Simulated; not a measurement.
# Sn (I4_1/amd, 2 atoms in the cell): cost and accuracy of phonon frequencies, part 2 of 3

Which level is worth its cost for the vibrations of Sn (I4_1/amd, 2 atoms in the cell)?

DFT PBEsol, scalar-relativistic, plane waves, PAW; PAW set soft_1 (the session's first sound run).

So far, highest optical mode at the zone centre (no LO-TO term) (cm⁻¹): step 4 (phonons at this level, cutoff 420 eV, level PBEsol, PAW …) 132.

**5. Relaxation at the next level, cutoff 420 eV, level LDA, PAW; PAW set soft 1**

LDA is the simplest rung. It overbinds, so a smaller cell is to be expected. The cell is relaxed at this level first, starting from the base cell; the level goes from PBEsol, PAW; PAW set soft_1 to LDA, PAW; PAW set soft_1.

This step: DFT LDA, scalar-relativistic, plane waves, PAW; PAW set soft_1.

File input.yaml:

```yaml
crystal:
  lattice:
    - [-2.9205793913, 2.9205793913, 1.5751889776]
    - [2.9205793913, -2.9205793913, 1.5751889776]
    - [2.9205793913, 2.9205793913, -1.5751889776]
  atoms:
    - { symbol: Sn, position: [0.75, 0.25, 0.5] }
    - { symbol: Sn, position: [0.0, 0.0, 0.0] }
kpoints:
  mp_grid: { grid: [16, 16, 16] }
hamiltonian:
  xc: lda
  pseudopotentials: { kind: paw, paw: { folder: soft_1 }, xc_functional: pbe }
scf:
  occupations: { method: methfessel_paxton, width: 0.2 }
output:
  forces: true
  stress: true
  eigenvalues: true
relax:
  adjacent_minimum: "off"
  f_tol: 0.001
  max_steps: 60
  cell: { stress_tol: 0.01 }
```

Launch:

```bash
$ dft run input.yaml --threads 4 --pin off --max-ram 16384MiB --backend cpu --events-out ev --progress --plain --runs-dir out
```

Numbers of over 12 decimals in the logs are rounded to 6 here.

What it wrote:

```text
[...]
Crystal: 2 atoms, lattice volume = 53.744 Å³
Basis set: ecut = 420 eV, 1061 PW (Γ)
Bands: 18, of which v1, the nominal top of the filled ones, is band 14 counted from 1 (13 counted from 0)
Symmetry: 16 space group operations
[...]
k-points: 349 of 4096
[...]
k-point 348: bands = [... 10 lower, 3.2529, 3.2529, 6.0291, 6.0291, 16.3550, 16.3550, 20.4996, 20.4996]
--- Relaxed structure (4 steps of the walk, 4 accepted, 1 SCFs on fresh bases) ---
[...]
cell:  # Å, volume = 52.3167 Å³
    - [-2.894526, 2.894526, 1.561081]
    - [2.894526, -2.894526, 1.561081]
    - [2.894526, 2.894526, -1.561081]
  atoms:
    - { symbol: Sn, position: [0.750000, 0.250000, 0.500000] }
    - { symbol: Sn, position: [0, 0, 0] }
[key lines of the parts left out:]
SCF converged after 7 iterations
Free energy (F): -11759.190636 eV
Fermi energy:    11.021446 eV
P = ⅓ Tr σ = -0.0028 GPa (-0.028 kbar)
```

Wall time 25 s (4 threads of Arm Neoverse V1, shared host); peak memory 0.56 GiB; 95 s of CPU time.

Relaxation path:

| step | energy less that of the first step (eV) | largest force component (eV/Å) | pressure (GPa) | volume (Å³) |
| --- | --- | --- | --- | --- |
| 1 | 0.0000 | 0.0000 | -1.51 | 53.74 |
| 2 | -0.0054 | 0.0000 | 0.80 | 51.64 |
| 3 | -0.0070 | 0.0000 | -0.04 | 52.35 |
| 4 | -0.0070 | 0.0000 | 0.00 | 52.32 |
| 5* | -0.0069 | 0.0000 | 0.00 | 52.32 |

Relaxation steps marked * repeat the geometry before them on a plane-wave basis chosen anew for their cell, so energy and pressure can jump there.

The run keeps the 16 symmetry operations that it works with, so distortions that break them were not tested.

| conventional cell, symmetrised | before | after | change |
| --- | --- | --- | --- |
| a (Å) | 5.841 | 5.789 | -0.9 % |
| b (Å) | 5.841 | 5.789 | -0.9 % |
| c (Å) | 3.150 | 3.122 | -0.9 % |
| volume (Å³/atom) | 26.87 | 26.16 | -2.7 % |

The relaxed structure:

```xyz
2
Lattice="-2.8945 2.8945 1.5611 2.8945 -2.8945 1.5611 2.8945 2.8945 -1.5611" Properties=species:S:1:pos:R:3 pbc="T T T"
Sn    0.0000    2.8945    0.7805
Sn    0.0000    0.0000    0.0000
```

This step gave:

| Item | Value |
| --- | --- |
| pressure | -0.002756 GPa |
| volume per atom | 26.16 Å³ |

The volume is 26.16 Å³/atom, -2.7 % against the base level.

The cell shrank by 2.7 % in volume.

**6. Phonons at this level, cutoff 420 eV, level LDA, PAW; PAW set soft 1**

Phonons at this level's own cell.

input.yaml, the sections that differ from step 5:

```yaml
crystal:
  lattice:
    - [-2.8945264612, 2.8945264612, 1.5610808693]
    - [2.8945264612, -2.8945264612, 1.5610808693]
    - [2.8945264612, 2.8945264612, -1.5610808693]
  atoms:
    - { symbol: Sn, position: [0.75, 0.25, 0.5] }
    - { symbol: Sn, position: [0.0, 0.0, 0.0] }
output:
  eigenvalues: true
phonons:
  method: dfpt
# kpoints, hamiltonian, scf: as in step 5
# relax: removed
```

What it wrote:

```text
[...]
Crystal: 2 atoms, lattice volume = 52.317 Å³
Basis set: ecut = 420 eV, 1021 PW (Γ), exchange–correlation on 64×64×64 points (8 copies of the dense FFT grid, shifted against one another)
Bands: 18, of which v1, the nominal top of the filled ones, is band 14 counted from 1 (13 counted from 0)
Symmetry: 16 space group operations
k-points: 621 of 4096 (irreducible under 4 space group operations, time reversal used)
[...]
k-point 1: bands = [... 10 lower, -0.3882, 6.9019, 8.9576, 9.1951, 14.1850, 16.9191, 17.0601, 18.2250]
  k-point 2: bands = [... 10 lower, -0.2803, 6.1945, 9.0873, 9.7044, 14.6756, 16.1971, 16.5282, 18.0799]
  k-point 620: bands = [... 10 lower, 3.2529, 3.2529, 6.0291, 6.0291, 16.3550, 16.3550, 20.4996, 20.4996]
[...]
ASR residual: 8.131e-5 → 0.000e0 eV/Å²; symmetrization residual: 1.773e-12 eV/Å²
  ASR residual per site (eV/Å²): 8.13e-5 8.13e-5
  Γ frequencies (cm⁻¹): 0.00 0.00 0.00 47.16 134.53 134.53
[...]
[key lines of the parts left out:]
SCF converged after 9 iterations
Free energy (F): -11759.190637 eV
Fermi energy:    11.021446 eV
```

Run time: 48 s. Hardware: 4 threads; peak memory 1.8 GiB.

The highest optical mode at the zone centre (no LO-TO term) is 134.5 cm⁻¹, +2.4 cm⁻¹ against the base run, at a volume -2.7 % from the base. Acoustic zeros apart, the lowest mode solved is real, 47.2 cm⁻¹.

**7. Relaxation at the next level, cutoff 420 eV, level PBE, PAW; PAW set soft 1**

PBE is the common GGA; it tends to give cells a little large. The cell is relaxed at this level first, starting from the base cell; the level goes from PBEsol, PAW; PAW set soft_1 to PBE, PAW; PAW set soft_1.

This step: DFT PBE, scalar-relativistic, plane waves, PAW; PAW set soft_1.

File input.yaml:

```yaml
crystal:
  lattice:
    - [-2.9205793913, 2.9205793913, 1.5751889776]
    - [2.9205793913, -2.9205793913, 1.5751889776]
    - [2.9205793913, 2.9205793913, -1.5751889776]
  atoms:
    - { symbol: Sn, position: [0.75, 0.25, 0.5] }
    - { symbol: Sn, position: [0.0, 0.0, 0.0] }
kpoints:
  mp_grid: { grid: [16, 16, 16] }
hamiltonian:
  xc: pbe
  pseudopotentials: { kind: paw, paw: { folder: soft_1 } }
scf:
  occupations: { method: methfessel_paxton, width: 0.2 }
output:
  forces: true
  stress: true
  eigenvalues: true
  write_density: true
  write_potential: true
  elf: true
  volumetric_format: npy
relax:
  adjacent_minimum: "off"
  f_tol: 0.001
  max_steps: 60
  cell: { stress_tol: 0.01 }
```

What it wrote:

```text
[...]
Crystal: 2 atoms, lattice volume = 53.744 Å³
Basis set: ecut = 420 eV, 1061 PW (Γ), exchange–correlation on 60×60×60 points (8 copies of the dense FFT grid, shifted against one another)
Bands: 18, of which v1, the nominal top of the filled ones, is band 14 counted from 1 (13 counted from 0)
Symmetry: 16 space group operations
[...]
k-points: 349 of 4096
[...]
k-point 348: bands = [... 10 lower, 2.6645, 2.6645, 5.5761, 5.5761, 15.1782, 15.1782, 18.9791, 18.9791]
--- Relaxed structure (4 steps of the walk, 4 accepted, 1 SCFs on fresh bases) ---
[...]
cell:  # Å, volume = 56.7930 Å³
    - [-2.973593, 2.973593, 1.605726]
    - [2.973593, -2.973593, 1.605726]
    - [2.973593, 2.973593, -1.605726]
  atoms:
    - { symbol: Sn, position: [0.750000, 0.250000, 0.500000] }
    - { symbol: Sn, position: [0, 0, 0] }
[key lines of the parts left out:]
SCF converged after 6 iterations
Free energy (F): -12048.499229 eV
Fermi energy:    10.139737 eV
P = ⅓ Tr σ = -0.0029 GPa (-0.029 kbar)
```

Wall time 27 s (4 threads); peak memory 0.59 GiB.

The steps of the relaxation:

| step | energy less that of the first step (eV) | largest force component (eV/Å) | pressure (GPa) | volume (Å³) |
| --- | --- | --- | --- | --- |
| 1 | 0.0000 | 0.0000 | 2.99 | 53.74 |
| 2 | -0.0225 | 0.0000 | -1.01 | 58.07 |
| 3 | -0.0267 | 0.0000 | -0.11 | 56.92 |
| 4 | -0.0268 | 0.0000 | 0.00 | 56.79 |
| 5* | -0.0270 | 0.0000 | 0.00 | 56.79 |

Relaxation steps marked * repeat the geometry before them on a plane-wave basis chosen anew for their cell, so energy and pressure can jump there.

The run keeps the 16 symmetry operations that it works with, so distortions that break them were not tested.

| conventional cell, symmetrised | before | after | change |
| --- | --- | --- | --- |
| a (Å) | 5.841 | 5.947 | +1.8 % |
| b (Å) | 5.841 | 5.947 | +1.8 % |
| c (Å) | 3.150 | 3.211 | +1.9 % |
| volume (Å³/atom) | 26.87 | 28.40 | +5.7 % |

The relaxed structure:

```xyz
2
Lattice="-2.9736 2.9736 1.6057 2.9736 -2.9736 1.6057 2.9736 2.9736 -1.6057" Properties=species:S:1:pos:R:3 pbc="T T T"
Sn    0.0000    2.9736    0.8029
Sn    0.0000    0.0000    0.0000
```

The volume is 28.40 Å³/atom, +5.7 % against the base level.

The cell grew by 5.7 % in volume.

**8. Phonons at this level, cutoff 420 eV, level PBE, PAW; PAW set soft 1**

Phonons at this level's own cell.

input.yaml, the sections that differ from step 7:

```yaml
crystal:
  lattice:
    - [-2.9735933368, 2.9735933368, 1.6057258465]
    - [2.9735933368, -2.9735933368, 1.6057258465]
    - [2.9735933368, 2.9735933368, -1.6057258465]
  atoms:
    - { symbol: Sn, position: [0.75, 0.25, 0.5] }
    - { symbol: Sn, position: [0.0, 0.0, 0.0] }
output:
  eigenvalues: true
phonons:
  method: dfpt
# kpoints, hamiltonian, scf: as in step 7
# relax: removed
```

What it wrote:

```text
[...]
Crystal: 2 atoms, lattice volume = 56.793 Å³
Basis set: ecut = 420 eV, 1129 PW (Γ), exchange–correlation on 64×64×64 points (8 copies of the dense FFT grid, shifted against one another)
Bands: 18, of which v1, the nominal top of the filled ones, is band 14 counted from 1 (13 counted from 0)
Symmetry: 16 space group operations
k-points: 621 of 4096 (irreducible under 4 space group operations, time reversal used)
[...]
k-point 1: bands = [... 10 lower, -0.6355, 6.0131, 8.2856, 8.4555, 13.3034, 15.7149, 15.8630, 16.8631]
  k-point 2: bands = [... 10 lower, -0.5347, 5.4132, 8.4049, 8.8779, 13.7621, 15.0272, 15.3559, 16.7443]
  k-point 620: bands = [... 10 lower, 2.6645, 2.6645, 5.5761, 5.5761, 15.1782, 15.1782, 18.9791, 18.9791]
[...]
ASR residual: 2.801e-5 → 0.000e0 eV/Å²; symmetrization residual: 2.078e-12 eV/Å²
  ASR residual per site (eV/Å²): 2.80e-5 2.80e-5
  Γ frequencies (cm⁻¹): 0.00 0.00 0.00 42.93 121.07 121.07
[...]
[key lines of the parts left out:]
SCF converged after 9 iterations
Free energy (F): -12048.499229 eV
Fermi energy:    10.139737 eV
```

Run time: 54 s. Hardware: 4 threads; peak memory 1.9 GiB.

Patterns of degenerate modes are one choice out of their space. Modes at Γ:

| mode | frequency (cm⁻¹) | symmetry |
| --- | --- | --- |
| 1 | 0.0 | acoustic |
| 2 | 0.0 | acoustic |
| 3 | 0.0 | acoustic |
| 4 | 42.9 | B1g |
| 5 | 121.1 | Eg |
| 6 | 121.1 | Eg |

Displacements in mode 4 (42.9 cm⁻¹), the largest set to 1:
```
Sn1  0.00  0.00  1.00
Sn2  0.00  0.00 -1.00
```

Displacements in mode 6 (121.1 cm⁻¹), the largest set to 1:
```
Sn1  0.00  1.00  0.00
Sn2  0.00 -1.00  0.00
```

The highest optical mode at the zone centre (no LO-TO term) is 121.1 cm⁻¹, -11.1 cm⁻¹ against the base run, at a volume +5.7 % from the base. Acoustic zeros apart, the lowest mode solved is real, 42.9 cm⁻¹.

**9. Relaxation at the next level, cutoff 420 eV, level PBE+D3(BJ), PAW; PAW set soft 1**

PBE is the common GGA; it tends to give cells a little large. A dispersion correction is added, which pulls weakly bound parts together and so changes the cell and the soft modes. The cell is relaxed at this level first, starting from the base cell; the level goes from PBEsol, PAW; PAW set soft_1 to PBE+D3(BJ), PAW; PAW set soft_1. More than one thing changes, so a shift can't be laid on one alone.

This step: DFT PBE+D3(BJ), scalar-relativistic, plane waves, PAW; PAW set soft_1.

File input.yaml:

```yaml
crystal:
  lattice:
    - [-2.9205793913, 2.9205793913, 1.5751889776]
    - [2.9205793913, -2.9205793913, 1.5751889776]
    - [2.9205793913, 2.9205793913, -1.5751889776]
  atoms:
    - { symbol: Sn, position: [0.75, 0.25, 0.5] }
    - { symbol: Sn, position: [0.0, 0.0, 0.0] }
kpoints:
  mp_grid: { grid: [16, 16, 16] }
hamiltonian:
  xc: pbe
  dispersion: d3bj
  pseudopotentials: { kind: paw, paw: { folder: soft_1 } }
scf:
  occupations: { method: methfessel_paxton, width: 0.2 }
output:
  forces: true
  stress: true
  eigenvalues: true
relax:
  adjacent_minimum: "off"
  f_tol: 0.001
  max_steps: 60
  cell: { stress_tol: 0.01 }
```

What it wrote:

```text
[...]
Crystal: 2 atoms, lattice volume = 53.744 Å³
Basis set: ecut = 420 eV, 1061 PW (Γ), exchange–correlation on 60×60×60 points (8 copies of the dense FFT grid, shifted against one another)
Bands: 18, of which v1, the nominal top of the filled ones, is band 14 counted from 1 (13 counted from 0)
Symmetry: 16 space group operations
[...]
k-points: 349 of 4096
[...]
k-point 348: bands = [... 10 lower, 3.1895, 3.1895, 5.9724, 5.9724, 15.9876, 15.9876, 20.0246, 20.0246]
--- Relaxed structure (4 steps of the walk, 4 accepted, 1 SCFs on fresh bases) ---
[...]
cell:  # Å, volume = 54.3846 Å³
    - [-2.931775, 2.931775, 1.581812]
    - [2.931775, -2.931775, 1.581812]
    - [2.931775, 2.931775, -1.581812]
  atoms:
    - { symbol: Sn, position: [0.750000, 0.250000, 0.500000] }
    - { symbol: Sn, position: [0, 0, 0] }
[key lines of the parts left out:]
SCF converged after 6 iterations
Free energy (F): -12049.260673 eV
Fermi energy:    10.786022 eV
P = ⅓ Tr σ = 0.0004 GPa (0.004 kbar)
```

The job ended after 25 s (4 threads; peak memory 0.58 GiB).

The steps of the relaxation:

| step | energy less that of the first step (eV) | largest force component (eV/Å) | pressure (GPa) | volume (Å³) |
| --- | --- | --- | --- | --- |
| 1 | 0.0000 | 0.0000 | 0.66 | 53.74 |
| 2 | -0.0010 | 0.0000 | -0.28 | 54.67 |
| 3 | -0.0013 | 0.0000 | -0.01 | 54.39 |
| 4 | -0.0013 | 0.0000 | 0.00 | 54.38 |
| 5* | -0.0013 | 0.0000 | 0.00 | 54.38 |

Relaxation steps marked * repeat the geometry before them on a plane-wave basis chosen anew for their cell, so energy and pressure can jump there.

The run keeps the 16 symmetry operations that it works with, so distortions that break them were not tested.

| conventional cell, symmetrised | before | after | change |
| --- | --- | --- | --- |
| a (Å) | 5.841 | 5.864 | +0.4 % |
| b (Å) | 5.841 | 5.864 | +0.4 % |
| c (Å) | 3.150 | 3.164 | +0.4 % |
| volume (Å³/atom) | 26.87 | 27.19 | +1.2 % |

The relaxed structure:

```xyz
2
Lattice="-2.9318 2.9318 1.5818 2.9318 -2.9318 1.5818 2.9318 2.9318 -1.5818" Properties=species:S:1:pos:R:3 pbc="T T T"
Sn    0.0000    2.9318    0.7909
Sn    0.0000    0.0000    0.0000
```

The volume is 27.19 Å³/atom, +1.2 % against the base level.

The cell grew by 1.2 % in volume.

**10. Phonons at this level, cutoff 420 eV, level PBE+D3(BJ), PAW; PAW set soft 1**

Phonons at this level's own cell.

input.yaml, the sections that differ from step 9:

```yaml
crystal:
  lattice:
    - [-2.9317751117, 2.9317751117, 1.5818122145]
    - [2.9317751117, -2.9317751117, 1.5818122145]
    - [2.9317751117, 2.9317751117, -1.5818122145]
  atoms:
    - { symbol: Sn, position: [0.75, 0.25, 0.5] }
    - { symbol: Sn, position: [0.0, 0.0, 0.0] }
output:
  eigenvalues: true
phonons:
  method: dfpt
# kpoints, hamiltonian, scf: as in step 9
# relax: removed
```

What it wrote:

```text
[...]
Crystal: 2 atoms, lattice volume = 54.385 Å³
Basis set: ecut = 420 eV, 1109 PW (Γ), exchange–correlation on 64×64×64 points (8 copies of the dense FFT grid, shifted against one another)
Bands: 18, of which v1, the nominal top of the filled ones, is band 14 counted from 1 (13 counted from 0)
Symmetry: 16 space group operations
k-points: 621 of 4096 (irreducible under 4 space group operations, time reversal used)
[...]
ASR residual: 5.103e-6 → 0.000e0 eV/Å²; symmetrization residual: 1.989e-12 eV/Å²
  pairwise dispersion correction: d3bj (s6 = 1.0, s8 = 0.7875, a1 = 0.4289, a2_bohr = 4.4407), with the weights of each atom's references fixed at the reference crystal's, and the forces and stress that the weights' published response gives there kept as a pressure on the atom's counted neighbours (hamiltonian.dispersion)
  ASR residual per site (eV/Å²): 5.10e-6 5.10e-6
  Γ frequencies (cm⁻¹): 0.00 0.00 0.00 45.34 133.64 133.64
[...]
[key lines of the parts left out:]
SCF converged after 9 iterations
Free energy (F): -12049.260673 eV
Fermi energy:    10.786023 eV
```

It took 51 s on 4 threads; peak memory 1.9 GiB.

The highest optical mode at the zone centre (no LO-TO term) is 133.6 cm⁻¹, +1.5 cm⁻¹ against the base run, at a volume +1.2 % from the base. Acoustic zeros apart, the lowest mode solved is real, 45.3 cm⁻¹.

[end of part 2 of 3]

[Logs are printed without paths, hosts, clocks, repeated set-up lines and the standing remarks that a program may print on its own settings, such as how far it seeks lower states.]

[Hosts, paths, dates, database ids (printed as entryN), source tags and the programs' standing remarks are cut or masked in the printed files.]
